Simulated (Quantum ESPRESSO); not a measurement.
# Bands by layer and vacuum level of trilayer T-SnS2, part 3 of 7

How far below the vacuum do the levels of trilayer T-SnS2 lie, and where along the normal do they sit?

Quantum ESPRESSO 7.5; DFT, PBEsol, plane waves, ultrasoft GBRV pseudopotentials, scalar-relativistic (the session's first sound run).

So far, gap on the k-mesh (eV): step 2 (the crystal that the slab is cut from) 1.37.

**4. Self-consistent run**

The self-consistent run comes first.

Input file scf.in:

```
&control
  calculation = 'scf'
  prefix = 'pes'
  outdir = './tmp'
  pseudo_dir = './pp'
  tprnfor = .true.
/
&system
  ibrav = 0
  nat = 9
  ntyp = 2
  ecutwfc = 40.0
  ecutrho = 200.0
  occupations = 'smearing'
  nbnd = 51
  smearing = 'fd'
  degauss = 0.00147
/
&electrons
  conv_thr = 5.4e-08
  mixing_beta = 0.3
  electron_maxstep = 120
  mixing_mode = 'local-TF'
/
ATOMIC_SPECIES
S 32.0600 s_pbesol_v1.4.uspp.F.UPF
Sn 118.7100 sn_pbesol_v1.4.uspp.F.UPF
CELL_PARAMETERS angstrom
 3.638999790 0.000000000 0.000000000
 -1.819499890 3.151464790 0.000000000
 0.000000000 0.000000000 29.669998890
ATOMIC_POSITIONS crystal
S 0.333333330 0.666666670 0.737481100
Sn 0.000000000 0.000000000 0.687873520
S 0.666666670 0.333333330 0.638305830
S 0.333333330 0.666666670 0.549509420
Sn 0.000000000 0.000000000 0.500000000
S 0.666666670 0.333333330 0.450490580
S 0.333333330 0.666666670 0.361694170
Sn 0.000000000 0.000000000 0.312126480
S 0.666666670 0.333333330 0.262518900
K_POINTS automatic
12 12 1 0 0 0
```

Started as:

```
$ OMP_NUM_THREADS=1 mpirun -n 4 pw.x -nk 4 -in scf.in > scf.out
```

What it wrote:

```text
[banner, memory and clock lines left out]
Program PWSCF v.7.5 starts

          URL

     Message from routine setup:
     using ibrav=0 with symmetry is DISCOURAGED, use correct ibrav instead

     G-vector sticks info

     bravais-lattice index     =            0
     lattice parameter (alat)  =       6.8767  a.u.
     unit-cell volume          =    2296.1942 (a.u.)^3
     number of atoms/cell      =            9
     number of atomic types    =            2
     number of electrons       =        78.00
     number of Kohn-Sham states=           51
     kinetic-energy cutoff     =      40.0000  Ry
     charge density cutoff     =     200.0000  Ry
     scf convergence threshold =      5.4E-08
     mixing beta               =       0.3000
     number of iterations used =            8  local-TF  mixing
     Exchange-correlation= SLA  PW   PSX  PSC
                           (   1   4  10   8   0   0   0)

     celldm(1)=   6.876713  celldm(2)=   0.000000  celldm(3)=   0.000000
     celldm(4)=   0.000000  celldm(5)=   0.000000  celldm(6)=   0.000000

     crystal axes: (cart. coord. in units of alat)
               a(1) = (   1.000000   0.000000   0.000000 )
               a(2) = (  -0.500000   0.866025   0.000000 )
               a(3) = (   0.000000   0.000000   8.153339 )

     reciprocal axes: (cart. coord. in units 2 pi/alat)
               b(1) = (  1.000000  0.577351 -0.000000 )
               b(2) = (  0.000000  1.154701  0.000000 )
               b(3) = (  0.000000 -0.000000  0.122649 )

     PseudoPot. # 1 for S  read from file:
     ./pp/s_pbesol_v1.4.uspp.F.UPF
     Pseudo is Ultrasoft + core correction, Zval =  6.0
     Generated by new atomic code, or converted to UPF format
     Using radial grid of  907 points,  6 beta functions with:
                l(1) =   0
                l(2) =   0
                l(3) =   1
                l(4) =   1
                l(5) =   2
                l(6) =   2
     Q(r) pseudized with  8 coefficients,  rinner =    1.300   1.300   1.300
                                                       1.300   1.300

     PseudoPot. # 2 for Sn read from file:
     ./pp/sn_pbesol_v1.4.uspp.F.UPF
     Pseudo is Ultrasoft + core correction, Zval = 14.0
     Generated by new atomic code, or converted to UPF format
     Using radial grid of  891 points,  6 beta functions with:
                l(1) =   0
                l(2) =   0
                l(3) =   1
                l(4) =   1
                l(5) =   2
                l(6) =   2
     Q(r) pseudized with  8 coefficients,  rinner =    1.350   1.350   1.350
                                                       1.350   1.350

     atomic species   valence    mass     pseudopotential
     S                 6.00    32.06000     S ( 1.00)
     Sn               14.00   118.71000     Sn( 1.00)

     12 Sym. Ops., with inversion, found

   Cartesian axes

     site n.     atom                  positions (alat units)
         1        S      tau(   1) = (  -0.0000000   0.5773500   6.0129334  )
         2        Sn     tau(   2) = (   0.0000000   0.0000000   5.6084660  )
         3        S      tau(   3) = (   0.5000000   0.2886750   5.2043238  )
         4        S      tau(   4) = (  -0.0000000   0.5773500   4.4803366  )
         5        Sn     tau(   5) = (   0.0000000   0.0000000   4.0766695  )
         6        S      tau(   6) = (   0.5000000   0.2886750   3.6730024  )
         7        S      tau(   7) = (  -0.0000000   0.5773500   2.9490152  )
         8        Sn     tau(   8) = (   0.0000000   0.0000000   2.5448730  )
         9        S      tau(   9) = (   0.5000000   0.2886750   2.1404056  )

     number of k points=    19  Fermi-Dirac smearing, width (Ry)=  0.0015
                       cart. coord. in units 2pi/alat
        k(    1) = (   0.0000000   0.0000000   0.0000000), wk =   0.0138889
        k(    2) = (   0.0000000   0.0962251   0.0000000), wk =   0.0833333
        k(    3) = (   0.0000000   0.1924502   0.0000000), wk =   0.0833333
        k(    4) = (   0.0000000   0.2886753   0.0000000), wk =   0.0833333
        k(    5) = (   0.0000000   0.3849004   0.0000000), wk =   0.0833333
        k(    6) = (   0.0000000   0.4811254   0.0000000), wk =   0.0833333
        k(    7) = (   0.0000000  -0.5773505   0.0000000), wk =   0.0416667
        k(    8) = (   0.0833333   0.1443376   0.0000000), wk =   0.0833333
        k(    9) = (   0.0833333   0.2405627   0.0000000), wk =   0.1666667
        k(   10) = (   0.0833333   0.3367878   0.0000000), wk =   0.1666667
        k(   11) = (   0.0833333   0.4330129   0.0000000), wk =   0.1666667
        k(   12) = (   0.0833333   0.5292380   0.0000000), wk =   0.1666667
        k(   13) = (   0.1666667   0.2886753   0.0000000), wk =   0.0833333
        k(   14) = (   0.1666667   0.3849004   0.0000000), wk =   0.1666667
        k(   15) = (   0.1666667   0.4811254   0.0000000), wk =   0.1666667
        k(   16) = (   0.1666667   0.5773505   0.0000000), wk =   0.0833333
        k(   17) = (   0.2500000   0.4330129   0.0000000), wk =   0.0833333
        k(   18) = (   0.2500000   0.5292380   0.0000000), wk =   0.1666667
        k(   19) = (   0.3333333   0.5773505   0.0000000), wk =   0.0277778

     Dense  grid:   109777 G-vectors     FFT dimensions: (  32,  32, 256)

     Smooth grid:    78375 G-vectors     FFT dimensions: (  27,  27, 225)

     Initial potential from superposition of free atoms

     starting charge      74.9997, renormalised to      78.0000

     negative rho (up, down):  2.241E-04 0.000E+00
     Starting wfcs are   51 randomized atomic wfcs

     per-process dynamical memory:   122.7 Mb

     Self-consistent Calculation

     iteration #  1     ecut=    40.00 Ry     beta= 0.30
     Davidson diagonalization with overlap
     ethr =  1.00E-02,  avg # of iterations =  3.2

     negative rho (up, down):  3.778E-05 0.000E+00

     total energy              =    -621.41499539 Ry
     estimated scf accuracy    <       1.52690032 Ry

     iteration #  2     ecut=    40.00 Ry     beta= 0.30
     Davidson diagonalization with overlap
     ethr =  1.96E-03,  avg # of iterations =  1.3

     negative rho (up, down):  3.196E-04 0.000E+00

     total energy              =    -620.83094143 Ry
     estimated scf accuracy    <       1.00277083 Ry

     iteration #  3     ecut=    40.00 Ry     beta= 0.30
     Davidson diagonalization with overlap
     ethr =  1.29E-03,  avg # of iterations =  2.0

     negative rho (up, down):  5.386E-04 0.000E+00

     total energy              =    -621.06442912 Ry
     estimated scf accuracy    <       0.03055787 Ry

[...]
estimated scf accuracy    <       0.00005006 Ry

     iteration # 10     ecut=    40.00 Ry     beta= 0.30
     Davidson diagonalization with overlap
     ethr =  6.42E-08,  avg # of iterations =  2.9

     negative rho (up, down):  5.013E-04 0.000E+00

     total energy              =    -621.06225017 Ry
     estimated scf accuracy    <       0.00004113 Ry

     iteration # 11     ecut=    40.00 Ry     beta= 0.30
     Davidson diagonalization with overlap
     ethr =  5.27E-08,  avg # of iterations =  2.8

     negative rho (up, down):  1.233E-04 0.000E+00

     total energy              =    -621.06224039 Ry
     estimated scf accuracy    <       0.00001601 Ry

     iteration # 12     ecut=    40.00 Ry     beta= 0.30
     Davidson diagonalization with overlap
     ethr =  2.05E-08,  avg # of iterations =  3.0

     negative rho (up, down):  4.110E-05 0.000E+00

     total energy              =    -621.06224334 Ry
     estimated scf accuracy    <       0.00000429 Ry

     iteration # 13     ecut=    40.00 Ry     beta= 0.30
     Davidson diagonalization with overlap
     ethr =  5.50E-09,  avg # of iterations =  2.8

     negative rho (up, down):  9.315E-06 0.000E+00

     total energy              =    -621.06224299 Ry
     estimated scf accuracy    <       0.00000156 Ry

     iteration # 14     ecut=    40.00 Ry     beta= 0.30
     Davidson diagonalization with overlap
     ethr =  2.00E-09,  avg # of iterations =  2.5

     negative rho (up, down):  9.184E-06 0.000E+00

     total energy              =    -621.06224332 Ry
     estimated scf accuracy    <       0.00000093 Ry

     iteration # 15     ecut=    40.00 Ry     beta= 0.30
     Davidson diagonalization with overlap
     ethr =  1.19E-09,  avg # of iterations =  1.4

     negative rho (up, down):  2.202E-05 0.000E+00

     total energy              =    -621.06224397 Ry
     estimated scf accuracy    <       0.00000048 Ry

     iteration # 16     ecut=    40.00 Ry     beta= 0.30
     Davidson diagonalization with overlap
     ethr =  6.20E-10,  avg # of iterations =  2.8

     negative rho (up, down):  3.862E-05 0.000E+00

     total energy              =    -621.06224430 Ry
     estimated scf accuracy    <       0.00000014 Ry

     iteration # 17     ecut=    40.00 Ry     beta= 0.30
     Davidson diagonalization with overlap
     ethr =  1.73E-10,  avg # of iterations =  3.7

     negative rho (up, down):  5.918E-05 0.000E+00

     End of self-consistent calculation

          k = 0.0000 0.0000 0.0000 (  9677 PWs)   bands (ev):

   -19.6523 -19.6523 -19.6471 -19.6471 -19.6470 -19.6470 -19.6067 -19.6008
   -19.6008 -19.5774 -19.5774 -19.5723 -19.5722 -19.5722 -19.5722 -12.7079
   -12.5746 -12.4728 -10.9813 -10.7230 -10.5197  -4.5386  -4.0026  -3.4144
    -0.6076   0.2231   0.4514   0.4514   0.5286   0.5286   0.5892   0.5892
     0.8442   0.8442   0.9565   0.9565   1.0179   1.0179   1.1117   3.2487
     3.7788   4.2917   4.7510   4.8216   4.8446   6.2823   6.2823   6.4575
     6.4575   6.6029   6.6029

          k = 0.0000 0.0962 0.0000 (  9702 PWs)   bands (ev):

   -19.6569 -19.6516 -19.6516 -19.6478 -19.6426 -19.6426 -19.6033 -19.5974
   -19.5974 -19.5805 -19.5771 -19.5754 -19.5754 -19.5720 -19.5720 -12.6282
   -12.4954 -12.3941 -10.9175 -10.6629 -10.4634  -4.5111  -4.0103  -3.4842
    -0.6511  -0.2634  -0.0422  -0.0093   0.1978   0.2970   0.3424   0.3688
     0.5701   0.6305   0.7502   0.8978   1.0263   1.1014   1.2303   3.6899
     3.9970   4.2725   5.1549   5.2273   5.2744   6.3503   6.4105   6.4504
     6.5182   6.6377   6.7954

          k = 0.0000 0.1925 0.0000 (  9780 PWs)   bands (ev):

   -19.6710 -19.6654 -19.6654 -19.6368 -19.6314 -19.6314 -19.5958 -19.5901
   -19.5900 -19.5859 -19.5807 -19.5807 -19.5752 -19.5703 -19.5703 -12.3928
   -12.2615 -12.1619 -10.7383 -10.4961 -10.3094  -4.4709  -4.0895  -3.7439
    -1.4412  -1.2800  -0.9477  -0.4319  -0.3395  -0.2566  -0.1408  -0.0568
[...]
7.0617   7.1168   7.2454

          k = 0.0000 0.2887 0.0000 (  9786 PWs)   bands (ev):

[...]
7.4599   7.6872   7.7129

          k = 0.0000 0.3849 0.0000 (  9810 PWs)   bands (ev):

[...]
7.6463   7.6476   7.9679

          k = 0.0000 0.4811 0.0000 (  9832 PWs)   bands (ev):

[...]
7.3596   7.6794   7.7162

          k = 0.0000-0.5774 0.0000 (  9846 PWs)   bands (ev):

[...]
7.3996   7.4573   7.6960

          k = 0.0833 0.1443 0.0000 (  9731 PWs)   bands (ev):

[...]
6.9960   7.0302   7.0401

          k = 0.0833 0.2406 0.0000 (  9768 PWs)   bands (ev):

[...]
7.3749   7.4420   7.6410

          k = 0.0833 0.3368 0.0000 (  9818 PWs)   bands (ev):

[...]
7.4414   7.6344   7.9169

          k = 0.0833 0.4330 0.0000 (  9830 PWs)   bands (ev):

[...]
7.4621   7.6592   7.8068

          k = 0.0833 0.5292 0.0000 (  9835 PWs)   bands (ev):

[...]
7.4782   7.5433   7.6975

          k = 0.1667 0.2887 0.0000 (  9803 PWs)   bands (ev):

[...]
7.5164   7.8762   7.9501

          k = 0.1667 0.3849 0.0000 (  9843 PWs)   bands (ev):

[...]
7.6663   7.8455   8.0034

          k = 0.1667 0.4811 0.0000 (  9844 PWs)   bands (ev):

[...]
7.5083   7.8398   7.9760

          k = 0.1667 0.5774 0.0000 (  9813 PWs)   bands (ev):

[...]
7.5748   7.7059   7.9430

          k = 0.2500 0.4330 0.0000 (  9833 PWs)   bands (ev):

[...]
8.0392   8.2604   8.3607

          k = 0.2500 0.5292 0.0000 (  9842 PWs)   bands (ev):

[...]
-1.6125  -0.4452  -0.0381   0.2429   0.4965   0.8142   0.9615   3.2476
     3.6977   4.0948   6.5381   6.7689   7.0853   7.3130   7.7819   7.8844
     8.1504   8.3147   8.4119

          k = 0.3333 0.5774 0.0000 (  9807 PWs)   bands (ev):

   -19.6774 -19.6774 -19.6714 -19.6714 -19.6708 -19.6708 -19.5770 -19.5770
   -19.5725 -19.5725 -19.5725 -19.5725 -19.5518 -19.5461 -19.5461 -10.1408
   -10.1408 -10.1167 -10.1167 -10.0510 -10.0510  -6.0780  -6.0060  -5.9651
    -3.0121  -3.0121  -2.7043  -2.7043  -2.4969  -2.3931  -2.3931  -2.2454
    -2.0317  -0.2391  -0.2391   0.3614   0.3615   0.9009   0.9009   3.1513
     3.7056   4.2534   6.6415   6.6415   7.2637   7.2637   7.9956   7.9956
     8.2827   8.6358   8.9178

     the Fermi energy is     1.8541 ev

!    total energy              =    -621.06224433 Ry
     estimated scf accuracy    <       0.00000005 Ry
     smearing contrib. (-TS)   =      -0.00000000 Ry
     internal energy E=F+TS    =    -621.06224433 Ry

     The total energy is F=E-TS. E is the sum of the following terms:
     one-electron contribution =   -3817.54452875 Ry
     hartree contribution      =    1938.68815664 Ry
     xc contribution           =    -178.11438294 Ry
     ewald contribution        =    1435.90851072 Ry

     convergence has been achieved in  17 iterations

     negative rho (up, down):  5.918E-05 0.000E+00

     Forces acting on atoms (cartesian axes, Ry/au):

     atom    1 type  1   force =     0.00000000    0.00000000    0.00229688
     atom    2 type  2   force =     0.00000000    0.00000000    0.00275409
     atom    3 type  1   force =     0.00000000   -0.00000000    0.00072972
     atom    4 type  1   force =     0.00000000   -0.00000000    0.00019071
     atom    5 type  2   force =     0.00000000    0.00000000    0.00000000
     atom    6 type  1   force =     0.00000000    0.00000000   -0.00019071
     atom    7 type  1   force =     0.00000000   -0.00000000   -0.00072972
     atom    8 type  2   force =    -0.00000000   -0.00000000   -0.00275409
     atom    9 type  1   force =     0.00000000   -0.00000000   -0.00229688

     Total force =     0.005183     Total SCF correction =     0.000355

     XML data file, charge density, pseudopotentials, collected wavefunctions

                                        0.00s GPU  (     373 calls)
```

It took 2.1 min on 4 MPI ranks of Arm Neoverse V1, shared host.

Numbers from this step:

| Item | Value |
| --- | --- |
| free energy | -8449.9823 eV |
| Fermi energy | 1.854 eV |
| gap on the k-mesh | 1.309 eV |

**5. Planar potential and vacuum level**

pp.x writes the bare plus Hartree potential and average.x takes its planar mean, whose flat part in the vacuum is the vacuum level.

Input file pp.in:

```
&inputpp
  prefix = 'pes'
  outdir = './tmp'
  filplot = 'v.dat'
  plot_num = 11
/
```

Input file average.in:

```
1
v.dat
1.0
400
3
3.779
```

Started as:

```
$ OMP_NUM_THREADS=1 pp.x -in pp.in > pp.out
$ OMP_NUM_THREADS=1 average.x < average.in > average.out
```

What it wrote:

```text
[banner, memory and clock lines left out]
Program POST-PROC v.7.5 starts

          URL

     ./tmp/pes.save/

     IMPORTANT: XC functional enforced from input :
     Exchange-correlation= PBESOL
                           (   1   4  10   8   0   0   0)
     Any further DFT definition will be discarded
     Please, verify this is what you really want

     G-vector sticks info

     negative rho (up, down):  5.918E-05 0.000E+00

     Calling punch_plot, plot_num =  11
     Writing data to file  v.dat
     Message from routine chdens:
     namelist plot not found or invalid, exiting
```

It took 2.5 s on 1 MPI rank.

Numbers from this step:

```
ionisation potential, upper face                                    : 6.503 eV
upper vacuum level less the lowest empty level (Kohn–Sham affinity) : 5.194 eV
ionisation potential, lower face                                    : 6.503 eV
```

The planar mean, electrostatic potential oscillates, so the rows of the table below give means over windows of 1 Å about each position, cut where the curve ends. Its maxima inside the range that stand out by 2 % of the span (Å: eV): 8.4: -4.98, 10.1: -5.00, 12.0: 5.25, 14.0: -5.05, 15.7: -5.05, 17.7: 5.25, 19.6: -5.00, 21.3: -4.98. Its minima: 7.9: -9.11, 9.3: -12.5, 10.7: -9.16, 13.4: -9.17, 14.8: -12.6, 16.2: -9.17, 19.0: -9.16, 20.4: -12.5, 21.8: -9.11.

From the valence-band maximum. The planar mean, electrostatic potential by z; means over each step:

z (Å), planar mean, electrostatic potential (eV) and a bar from the least value:
```
        0        6.5 ##############################
        1        6.5 ##############################
        2        6.5 ##############################
        3        6.5 ##############################
        4        6.5 ##############################
        5        6.5 ##############################
        6        6.3 ##############################
        7        1.9 ######################
        8       -7.2 ######
        9      -10.0 #
       10       -7.2 ######
       11       -4.9 ##########
       12        4.6 ###########################
       13       -3.7 ############
       14       -7.0 ######
       15      -10.5 
       16       -7.2 ######
       17        0.7 ####################
       18        3.2 ########################
       19       -7.1 ######
       20       -9.0 ###
       21       -7.8 #####
       22       -6.2 ########
       23        4.7 ###########################
       24        6.4 ##############################
       25        6.5 ##############################
       26        6.5 ##############################
       27        6.5 ##############################
       28        6.5 ##############################
       29        6.5 ##############################
```

(Part 3 of 7 ends here.)

[Logs are printed without paths, hosts, clocks, repeated set-up lines and the standing remarks that a program may print on its own settings, such as how far it seeks lower states.]

[Hosts, paths, dates, database ids (printed as entryN), source tags and the programs' standing remarks are cut or masked in the printed files.]

[Maps of the electrostatic potential energy from the unnamed code leave out the sawtooth potential of an applied field or a dipole correction, so their vacuum need not be flat; work functions include it.]
